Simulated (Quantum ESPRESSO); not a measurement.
# Monolayer T-PtS2: surface electronic structure, part 2 of 5

Wanted: the bands by layer, the work function or ionisation potential, and valence spectra of monolayer T-PtS2.

Quantum ESPRESSO 7.5; DFT, PBEsol, plane waves, ultrasoft GBRV pseudopotentials, scalar-relativistic (the session's first sound run).

So far, gap on the k-mesh (eV): step 2 (self-consistent run) 1.77.

## Step 4: Bands by layer

The bands are solved at chosen points on the fixed potential, and their plane-wave coefficients give each state's share by layer.

Input file bands.in:

```
&control
  calculation = 'bands'
  prefix = 'pes'
  outdir = './tmp'
  pseudo_dir = './pp'
  verbosity = 'high'
/
&system
  ibrav = 0
  nat = 3
  ntyp = 2
  ecutwfc = 40.0
  ecutrho = 200.0
  occupations = 'smearing'
  nbnd = 22
  smearing = 'fd'
  degauss = 0.00147
/
&electrons
  conv_thr = 1.8e-08
  mixing_beta = 0.3
  electron_maxstep = 120
  mixing_mode = 'local-TF'
  diago_full_acc = .true.
/
ATOMIC_SPECIES
S 32.0600 s_pbesol_v1.4.uspp.F.UPF
Pt 195.0840 pt_pbesol_v1.4.uspp.F.UPF
CELL_PARAMETERS angstrom
 3.543200190 0.000000000 0.000000000
 -1.771600100 3.068499950 0.000000000
 0.000000000 0.000000000 17.287617430
ATOMIC_POSITIONS crystal
S 0.333333330 0.666666670 0.569856050
Pt 0.000000000 0.000000000 0.500000000
S 0.666666670 0.333333330 0.430143950
K_POINTS crystal
48
 0.33333333 0.33333333 0.00000000 1
 0.31666667 0.31666667 0.00000000 1
 0.30000000 0.30000000 0.00000000 1
 0.28333333 0.28333333 0.00000000 1
 0.26666667 0.26666667 0.00000000 1
 0.25000000 0.25000000 0.00000000 1
 ! [... 40 more points ...]
 0.36666667 0.26666667 0.00000000 1
 0.35000000 0.30000000 0.00000000 1
```

The run is started by

```console
> OMP_NUM_THREADS=1 mpirun -n 4 pw.x -nk 4 -in bands.in > bands.out
```

The log of the run:

```text
[banner, memory and clock lines left out]
Program PWSCF v.7.5 starts

          URL

     Atomic positions and unit cell read from directory:
     ./tmp/pes.save/

     Message from routine setup:
     using ibrav=0 with symmetry is DISCOURAGED, use correct ibrav instead

     G-vector sticks info

     bravais-lattice index     =            0
     lattice parameter (alat)  =       6.6957  a.u.
     unit-cell volume          =    1268.3922 (a.u.)^3
     number of atoms/cell      =            3
     number of atomic types    =            2
     number of electrons       =        28.00
     number of Kohn-Sham states=           22
     kinetic-energy cutoff     =      40.0000  Ry
     charge density cutoff     =     200.0000  Ry
     Exchange-correlation= SLA  PW   PSX  PSC
                           (   1   4  10   8   0   0   0)

     celldm(1)=   6.695678  celldm(2)=   0.000000  celldm(3)=   0.000000
     celldm(4)=   0.000000  celldm(5)=   0.000000  celldm(6)=   0.000000

     crystal axes: (cart. coord. in units of alat)
               a(1) = (   1.000000   0.000000   0.000000 )
               a(2) = (  -0.500000   0.866025   0.000000 )
               a(3) = (   0.000000   0.000000   4.879097 )

     reciprocal axes: (cart. coord. in units 2 pi/alat)
               b(1) = (  1.000000  0.577351 -0.000000 )
               b(2) = (  0.000000  1.154701  0.000000 )
               b(3) = (  0.000000 -0.000000  0.204956 )

     PseudoPot. # 1 for S  read from file:
     ./pp/s_pbesol_v1.4.uspp.F.UPF
     Pseudo is Ultrasoft + core correction, Zval =  6.0
     Generated by new atomic code, or converted to UPF format
     Using radial grid of  907 points,  6 beta functions with:
                l(1) =   0
                l(2) =   0
                l(3) =   1
                l(4) =   1
                l(5) =   2
                l(6) =   2
     Q(r) pseudized with  8 coefficients,  rinner =    1.300   1.300   1.300
                                                       1.300   1.300

     PseudoPot. # 2 for Pt read from file:
     ./pp/pt_pbesol_v1.4.uspp.F.UPF
     Pseudo is Ultrasoft + core correction, Zval = 16.0
     Generated by new atomic code, or converted to UPF format
     Using radial grid of  985 points,  6 beta functions with:
                l(1) =   0
                l(2) =   0
                l(3) =   1
                l(4) =   1
                l(5) =   2
                l(6) =   2
     Q(r) pseudized with  8 coefficients,  rinner =    1.300   1.300   1.300
                                                       1.300   1.300

     atomic species   valence    mass     pseudopotential
     S                 6.00    32.06000     S ( 1.00)
     Pt               16.00   195.08400     Pt( 1.00)

     12 Sym. Ops., with inversion, found

                                    s                        frac. trans.

      isym =  1     identity

 cryst.   s( 1) = (     1          0          0      )
                  (     0          1          0      )
                  (     0          0          1      )

 cart.    s( 1) = (  1.0000000  0.0000000  0.0000000 )
                  (  0.0000000  1.0000000  0.0000000 )
                  (  0.0000000  0.0000000  1.0000000 )

      isym =  2     180 deg rotation - cart. axis [1,0,0]

 cryst.   s( 2) = (     1          0          0      )
                  (    -1         -1          0      )
                  (     0          0         -1      )

 cart.    s( 2) = (  1.0000000  0.0000000  0.0000000 )
                  (  0.0000000 -1.0000000  0.0000000 )
                  (  0.0000000  0.0000000 -1.0000000 )

      isym =  3     120 deg rotation - cryst. axis [0,0,1]

 cryst.   s( 3) = (     0          1          0      )
                  (    -1         -1          0      )
                  (     0          0          1      )

 cart.    s( 3) = ( -0.5000000 -0.8660258  0.0000000 )
                  (  0.8660250 -0.5000000  0.0000000 )
                  (  0.0000000  0.0000000  1.0000000 )

      isym =  4     120 deg rotation - cryst. axis [0,0,-1]

 cryst.   s( 4) = (    -1         -1          0      )
                  (     1          0          0      )
                  (     0          0          1      )

 cart.    s( 4) = ( -0.5000000  0.8660258  0.0000000 )
                  ( -0.8660250 -0.5000000  0.0000000 )
                  (  0.0000000  0.0000000  1.0000000 )

      isym =  5     180 deg rotation - cryst. axis [0,1,0]

 cryst.   s( 5) = (    -1         -1          0      )
[...]
cart.    s( 5) = ( -0.5000000 -0.8660258  0.0000000 )
[...]
isym =  6     180 deg rotation - cryst. axis [1,1,0]

 cryst.   s( 6) = (     0          1          0      )
[...]
cart.    s( 6) = ( -0.5000000  0.8660258  0.0000000 )
[...]
isym =  7     inversion

 cryst.   s( 7) = (    -1          0          0      )
[...]
cart.    s( 7) = ( -1.0000000 -0.0000000  0.0000000 )
[...]
isym =  8     inv. 180 deg rotation - cart. axis [1,0,0]

 cryst.   s( 8) = (    -1          0          0      )
[...]
cart.    s( 8) = ( -1.0000000 -0.0000000  0.0000000 )
[...]
isym =  9     inv. 120 deg rotation - cryst. axis [0,0,1]

 cryst.   s( 9) = (     0         -1          0      )
[...]
cart.    s( 9) = (  0.5000000  0.8660258  0.0000000 )
[...]
isym = 10     inv. 120 deg rotation - cryst. axis [0,0,-1]

 cryst.   s(10) = (     1          1          0      )
[...]
cart.    s(10) = (  0.5000000 -0.8660258  0.0000000 )
[...]
isym = 11     inv. 180 deg rotation - cryst. axis [0,1,0]

 cryst.   s(11) = (     1          1          0      )
                  (     0         -1          0      )
                  (     0          0          1      )

 cart.    s(11) = (  0.5000000  0.8660258  0.0000000 )
                  (  0.8660250 -0.5000000  0.0000000 )
                  (  0.0000000  0.0000000  1.0000000 )

      isym = 12     inv. 180 deg rotation - cryst. axis [1,1,0]

 cryst.   s(12) = (     0         -1          0      )
                  (    -1          0          0      )
                  (     0          0          1      )

 cart.    s(12) = (  0.5000000 -0.8660258  0.0000000 )
                  ( -0.8660250 -0.5000000  0.0000000 )
                  (  0.0000000  0.0000000  1.0000000 )

   Cartesian axes

     site n.     atom                  positions (alat units)
         1        S      tau(   1) = (  -0.0000000   0.5773500   2.7803829  )
[...]
k(   13) = (   0.1333333   0.2309402   0.0000000), wk =   0.0416667
        k(   14) = (   0.1166667   0.2020727   0.0000000), wk =   0.0416667
        k(   15) = (   0.1000000   0.1732052   0.0000000), wk =   0.0416667
        k(   16) = (   0.0833333   0.1443376   0.0000000), wk =   0.0416667
[...]
cryst. coord.
[...]
k(   41) = (   0.4666667   0.0666667   0.0000000), wk =   0.0416667
        k(   42) = (   0.4500000   0.1000000   0.0000000), wk =   0.0416667
        k(   43) = (   0.4333333   0.1333333   0.0000000), wk =   0.0416667
        k(   44) = (   0.4166667   0.1666667   0.0000000), wk =   0.0416667
        k(   45) = (   0.4000000   0.2000000   0.0000000), wk =   0.0416667
        k(   46) = (   0.3833333   0.2333333   0.0000000), wk =   0.0416667
        k(   47) = (   0.3666667   0.2666667   0.0000000), wk =   0.0416667
        k(   48) = (   0.3500000   0.3000000   0.0000000), wk =   0.0416667

     Dense  grid:    60507 G-vectors     FFT dimensions: (  32,  32, 150)

     Smooth grid:    43457 G-vectors     FFT dimensions: (  27,  27, 135)

     Dynamical RAM for                 wfc:       1.82 MB

     Dynamical RAM for     wfc (w. buffer):       1.82 MB

     Dynamical RAM for           str. fact:       1.85 MB

     Dynamical RAM for           local pot:       0.00 MB

     Dynamical RAM for          nlocal pot:       4.47 MB

     Dynamical RAM for                qrad:       2.27 MB

     Dynamical RAM for          rho,v,vnew:       6.29 MB

     Dynamical RAM for           G-vectors:       3.79 MB

     Dynamical RAM for          h,s,v(r/c):       0.09 MB

     Dynamical RAM for          <psi|beta>:       0.02 MB

     Dynamical RAM for                 psi:       3.64 MB

     Dynamical RAM for                hpsi:       3.64 MB

     Dynamical RAM for                spsi:       3.64 MB

     Dynamical RAM for      wfcinit/wfcrot:       3.65 MB

     Dynamical RAM for           addusdens:      44.08 MB

     The potential is recalculated from file :
     ./tmp/pes.save/charge-density

     negative rho (up, down):  1.685E-01 0.000E+00
     Starting wfcs are   20 randomized atomic wfcs +    2 random wfcs

     Band Structure Calculation
     Davidson diagonalization with overlap

     Computing kpt #:     1  of    12 on this pool

     Computing kpt #:     2  of    12 on this pool

     Computing kpt #:     3  of    12 on this pool

     Computing kpt #:     4  of    12 on this pool

     Computing kpt #:     5  of    12 on this pool

     Computing kpt #:     6  of    12 on this pool

     Computing kpt #:     7  of    12 on this pool

     Computing kpt #:     8  of    12 on this pool

     Computing kpt #:     9  of    12 on this pool

     Computing kpt #:    10  of    12 on this pool

     Computing kpt #:    11  of    12 on this pool

     Computing kpt #:    12  of    12 on this pool

     ethr =  6.43E-11,  avg # of iterations = 60.4

     End of band structure calculation

          k = 0.3333 0.5774 0.0000 (  5409 PWs)   bands (ev):

   -54.5680 -54.5680 -54.4365 -13.8464 -13.8464  -7.2151  -7.0069  -7.0069
    -5.1744  -5.1744  -4.2413  -3.9621  -2.3797  -2.3797   0.5561   0.5561
     5.3535   7.3861   7.3861   7.7384   7.7557   8.5207

          k = 0.3167 0.5485 0.0000 (  5415 PWs)   bands (ev):

   -54.5690 -54.5669 -54.4365 -13.8524 -13.8500  -7.3034  -7.0006  -6.9012
    -5.1904  -5.1848  -4.2215  -3.9503  -2.4848  -2.2842   0.4740   0.6568
     5.3389   7.1178   7.4995   7.7512   7.8575   8.4363

          k = 0.3000 0.5196 0.0000 (  5423 PWs)   bands (ev):

   -54.5699 -54.5657 -54.4365 -13.8837 -13.8499  -7.4059  -6.9904  -6.7416
    -5.2357  -5.2198  -4.1610  -3.9058  -2.6103  -2.1811   0.4066   0.7693
     5.3069   6.7940   7.5478   7.7542   7.9416   8.2750

          k = 0.2833 0.4907 0.0000 (  5413 PWs)   bands (ev):

   -54.5704 -54.5645 -54.4366 -13.9424 -13.8453  -7.4641  -6.9792  -6.5937
    -5.3054  -5.2741  -4.0668  -3.8215  -2.7402  -2.0747   0.3546   0.8751
     5.2705   6.4952   7.4471   7.8006   7.9010   8.0808

          k = 0.2667 0.4619 0.0000 (  5411 PWs)   bands (ev):

   -54.5706 -54.5633 -54.4367 -14.0286 -13.8361  -7.4732  -6.9708  -6.4739
    -5.3873  -5.3378  -3.9560  -3.6979  -2.8508  -1.9699   0.3182   0.9563
     5.2376   6.2375   7.2004   7.8071   7.8262   7.9549

          k = 0.2500 0.4330 0.0000 (  5413 PWs)   bands (ev):

   -54.5704 -54.5621 -54.4368 -14.1401 -13.8221  -7.4365  -6.9695  -6.3914
    -5.4663  -5.4026  -3.8568  -3.5397  -2.9081  -1.8716   0.2973   0.9976
     5.2135   6.0278   6.8838   7.6564   7.7203   7.9529

          k = 0.2333 0.4041 0.0000 (  5399 PWs)   bands (ev):

   -54.5700 -54.5609 -54.4370 -14.2732 -13.8033  -7.3626  -6.9798  -6.3480
    -5.5287  -5.4646  -3.8006  -3.3530  -2.8763  -1.7844   0.2926   0.9892
     5.2014   5.8647   6.5518   7.4016   7.6069   7.6806

          k = 0.2167 0.3753 0.0000 (  5415 PWs)   bands (ev):

   -54.5692 -54.5598 -54.4372 -14.4227 -13.7799  -7.2656  -7.0048  -6.3360
    -5.5644  -5.5241  -3.7915  -3.1440  -2.7503  -1.7123   0.3060   0.9296
     5.2038   5.7372   6.2274   7.1200   7.3132   7.6830

          k = 0.2000 0.3464 0.0000 (  5409 PWs)   bands (ev):

[...]
5.2208   5.6256   5.9217   6.8343   7.0605   7.7526

          k = 0.1833 0.3175 0.0000 (  5413 PWs)   bands (ev):

[...]
5.2452   5.5087   5.6478   6.5547   6.8518   7.5993

          k = 0.1667 0.2887 0.0000 (  5401 PWs)   bands (ev):

[...]
5.2169   5.3735   5.4687   6.2856   6.6697   7.2925

          k = 0.1500 0.2598 0.0000 (  5403 PWs)   bands (ev):

[...]
5.0381   5.2197   5.4833   6.0294   6.4746   7.0502

          k = 0.1333 0.2309 0.0000 (  5407 PWs)   bands (ev):

[...]
4.8225   5.0548   5.5723   5.7915   6.2339   6.8920

          k = 0.1167 0.2021 0.0000 (  5433 PWs)   bands (ev):

[...]
4.6163   4.8883   5.5328   5.7261   5.9592   6.7937

          k = 0.1000 0.1732 0.0000 (  5425 PWs)   bands (ev):

[...]
4.4259   4.7272   5.3241   5.6758   5.8617   6.7226

          k = 0.0833 0.1443 0.0000 (  5435 PWs)   bands (ev):

[...]
4.2523   4.5757   5.1260   5.3989   6.0046   6.6621

[...]
k = 0.4667 0.3464 0.0000 (  5436 PWs)   bands (ev):

[...]
4.0411   5.2635   6.9182   7.4741   7.8324   8.0085

          k = 0.4500 0.3753 0.0000 (  5416 PWs)   bands (ev):

[...]
4.2011   5.5296   7.0497   7.4640   7.6910   8.0804

          k = 0.4333 0.4041 0.0000 (  5420 PWs)   bands (ev):

[...]
4.4090   5.8365   7.2367   7.3846   7.6306   8.1831

          k = 0.4167 0.4330 0.0000 (  5424 PWs)   bands (ev):

[...]
4.6464   6.1523   7.2630   7.4744   7.6418   8.3188

          k = 0.4000 0.4619 0.0000 (  5422 PWs)   bands (ev):

   -54.5720 -54.5627 -54.4366 -13.9832 -13.8078  -7.7925  -6.9648  -6.1548
    -5.3092  -5.1805  -4.0643  -3.9422  -2.6925  -2.3287   0.5772   0.9603
     4.8869   6.4589   7.1673   7.6723   7.7435   8.4861

          k = 0.3833 0.4907 0.0000 (  5406 PWs)   bands (ev):

   -54.5711 -54.5641 -54.4365 -13.9354 -13.8194  -7.6453  -6.9865  -6.3972
    -5.2579  -5.2116  -4.1250  -3.9408  -2.6174  -2.2774   0.4885   0.8584
     5.0982   6.7515   7.1294   7.7047   8.0090   8.5898

          k = 0.3667 0.5196 0.0000 (  5413 PWs)   bands (ev):

   -54.5702 -54.5655 -54.4365 -13.8931 -13.8303  -7.4847  -7.0008  -6.6491
    -5.2150  -5.2039  -4.1815  -3.9456  -2.5435  -2.2705   0.4588   0.7531
     5.2503   7.0306   7.1636   7.7320   8.2130   8.3449

          k = 0.3500 0.5485 0.0000 (  5403 PWs)   bands (ev):

   -54.5691 -54.5668 -54.4365 -13.8616 -13.8396  -7.3207  -7.0074  -6.8765
    -5.1851  -5.1850  -4.2243  -3.9557  -2.4657  -2.3060   0.4850   0.6505
     5.3314   7.2604   7.2859   7.7497   7.9531   8.4246

     XML data file, pseudopotentials, collected wavefunctions

                                        0.00s GPU  (     818 calls)
```

It took 20 s on 4 MPI ranks of Intel Xeon Platinum 8488C (Sapphire Rapids), shared host; 80 s of CPU time.

A(k,E), total over k along the path and E. Zero: valence-band maximum.

Ten even steps from '_' (0.01 eV⁻¹) to '@' (4.23 eV⁻¹), each cell a mean:
```
______________==++==**********++**##::______..::____::::____
________________..--++++++++**==::__::--::::::::--::________
______________________..--::________________________________
____________________________________________________________
____________________________________________________________
__________________..--******--::________..::----::__________
__::------::__..--==--______--::::--------==----==**==--..__
**==------==**++--::__________::--::::--::__________::--++**
__________________________________....______________________
____________________________________________________________
________..::--------::..____::----..________________________
::------::..==########%%%%%%%%####%%%%==::____________::::::
++----::--++--______::==++==::______..**==--::....++++====++
____..----..____::--..______..--::______--********::________
==++**==--------..______________..::------==**@@%%****++====
--::________________--++++++--..______..::--::__::--....::--
****++::..__..--****==......--++++----::....______::++******
__..::++****++--________________..----------++******==..____
__..------------::______________..----------..______..--..__
##**==--==****========------============----------------++##
::------::....::==++************==--::----..________..----::
__________________________________________::--------::______
```
Columns: k along the path (Å⁻¹) from 0 to 2.80; rows upwards: E (eV) from -6.79 to 6.61.

A(k,E), top over k along the path and E. Zero: valence-band maximum.

Values in eV⁻¹, 12 rows by 16 columns, each cell a mean:
```
0.00 0.01 0.02 0.09 0.42 0.50 0.43 0.48 0.49 0.32 0.11 0.06 0.12 0.12 0.09 0.01
0.00 0.00 0.00 0.00 0.01 0.07 0.23 0.15 0.02 0.01 0.03 0.09 0.08 0.02 0.00 0.00
0.00 0.00 0.00 0.00 0.01 0.02 0.06 0.03 0.01 0.01 0.01 0.01 0.01 0.01 0.00 0.00
0.09 0.08 0.07 0.06 0.08 0.11 0.07 0.09 0.09 0.06 0.09 0.14 0.13 0.14 0.12 0.09
0.08 0.08 0.08 0.08 0.05 0.01 0.01 0.01 0.04 0.07 0.05 0.01 0.00 0.01 0.03 0.07
0.01 0.01 0.05 0.10 0.09 0.06 0.02 0.04 0.08 0.05 0.01 0.00 0.00 0.00 0.01 0.01
0.15 0.12 0.12 0.16 0.19 0.24 0.32 0.28 0.21 0.21 0.18 0.11 0.03 0.07 0.14 0.14
0.04 0.11 0.09 0.03 0.05 0.05 0.01 0.03 0.06 0.05 0.07 0.15 0.22 0.15 0.05 0.04
0.07 0.02 0.01 0.01 0.01 0.01 0.01 0.01 0.01 0.01 0.02 0.02 0.02 0.07 0.06 0.07
0.13 0.13 0.11 0.06 0.03 0.01 0.00 0.00 0.01 0.04 0.07 0.10 0.13 0.12 0.14 0.13
0.06 0.06 0.09 0.11 0.11 0.10 0.09 0.10 0.11 0.11 0.07 0.04 0.02 0.02 0.03 0.06
0.01 0.02 0.01 0.01 0.02 0.02 0.02 0.02 0.02 0.02 0.03 0.03 0.03 0.03 0.03 0.02
```
Columns: k along the path (Å⁻¹) from 0 to 2.80; rows upwards: E (eV) from -6.79 to 6.61.

A(k,E), middle over k along the path and E. Zero: valence-band maximum.

Ten even steps from '_' (0.00 eV⁻¹) to '@' (2.16 eV⁻¹), each cell a mean:
```
____________________________..____..________________..______
______________________......__________..............________
____________________________________________________________
____________________________________________________________
____________________________________________________________
____________________..------....__________........__________
__..::::::..____..::::______............::::::::::----::..__
--::......::----::..__________........::..__________....::--
____________________________________________________________
____________________________________________________________
__________..........__________....__________________________
::::::::....::----::::::..::::::--====::..____________..::..
==--::..::--..________......__________----::..____--==----==
______::::______....__________....______::======--..________
..::++++==----::__________________..::::::--**@@@@##**==::..
--::________________--******==..______..::--::__..::....::--
****==..______::++++==......--++==----::..________..--++****
____..--------::________________..::..::::..::------::..____
____..::::----::..______________..::::::::::..________::____
==--::::--==++====--------------======--::::::::::::::::--==
..........__..::--++************==--::::::____________......
__________________________________________..::::::::..______
```
Columns: k along the path (Å⁻¹) from 0 to 2.80; rows upwards: E (eV) from -6.79 to 6.61.

Peaks of A(k,E) at the labelled points: for each region the eleven nearest the zero at most, each over 6 % of that point's highest, and the highest may be left out; weight and spread sum the levels within three half widths or 0.3 eV, so near peaks share levels. Peaks of the spectral function, the first 40 of 75 rows:

```csv
point,weight on,E (eV),A (1/eV),weight near the peak,rms spread of levels (eV)
K,total,-5.59,5.049,3,0.098
K,total,-5.39,8.468,3,0.098
K,total,-3.57,7.928,2,0
K,total,-2.63,4.357,2,0.14
K,total,-2.35,4.348,2,0.14
K,total,-0.77,7.972,2,0
K,total,2.17,7.969,2,0
K,top,-5.59,0.152,0.083,0.101
K,top,-5.39,0.223,0.083,0.101
K,top,-3.57,0.742,0.188,0
K,top,-2.35,0.297,0.08,0.08
K,top,-0.77,0.693,0.174,0
K,top,2.17,0.76,0.191,0
K,middle,-5.59,1.277,0.854,0.093
K,middle,-5.39,2.588,0.854,0.093
K,middle,-3.57,4.1,1.038,0
K,middle,-2.63,2.189,0.589,0.079
K,middle,-0.77,3.795,0.953,0
K,middle,2.17,2.454,0.616,0
Γ,total,-5.83,7.999,2,0
Γ,total,-5.37,4.213,1,0
Γ,total,-3.03,7.939,2,0
Γ,total,-0.75,7.008,2,0.034
Γ,total,-0.31,8.164,2,0
Γ,total,3.31,7.979,2,0
Γ,total,5.39,4.366,2,0.136
Γ,total,5.65,4.464,2,0.136
Γ,total,6.21,7.739,2,0.017
Γ,top,-5.83,0.076,0.016,0
Γ,top,-5.37,0.465,0.117,0
Γ,top,-0.73,1.067,0.307,0.033
Γ,top,-0.31,0.431,0.099,0
Γ,top,3.31,0.545,0.136,0
Γ,top,5.39,1.164,0.467,0.134
Γ,top,5.65,0.873,0.467,0.134
Γ,top,6.21,1.209,0.309,0.014
Γ,middle,-5.83,4.31,1.083,0
Γ,middle,-5.37,1.69,0.393,0
Γ,middle,-3.03,4.591,1.159,0
Γ,middle,-0.75,1.334,0.387,0.034
```

(Part 2 of 5 ends here.)

[Logs are printed without paths, hosts, clocks, repeated set-up lines and the standing remarks that a program may print on its own settings, such as how far it seeks lower states.]

[Hosts, paths, dates, database ids (printed as entryN), source tags and the programs' standing remarks are cut or masked in the printed files.]

[Maps of the electrostatic potential energy from the unnamed code leave out the sawtooth potential of an applied field or a dipole correction, so their vacuum need not be flat; work functions include it.]
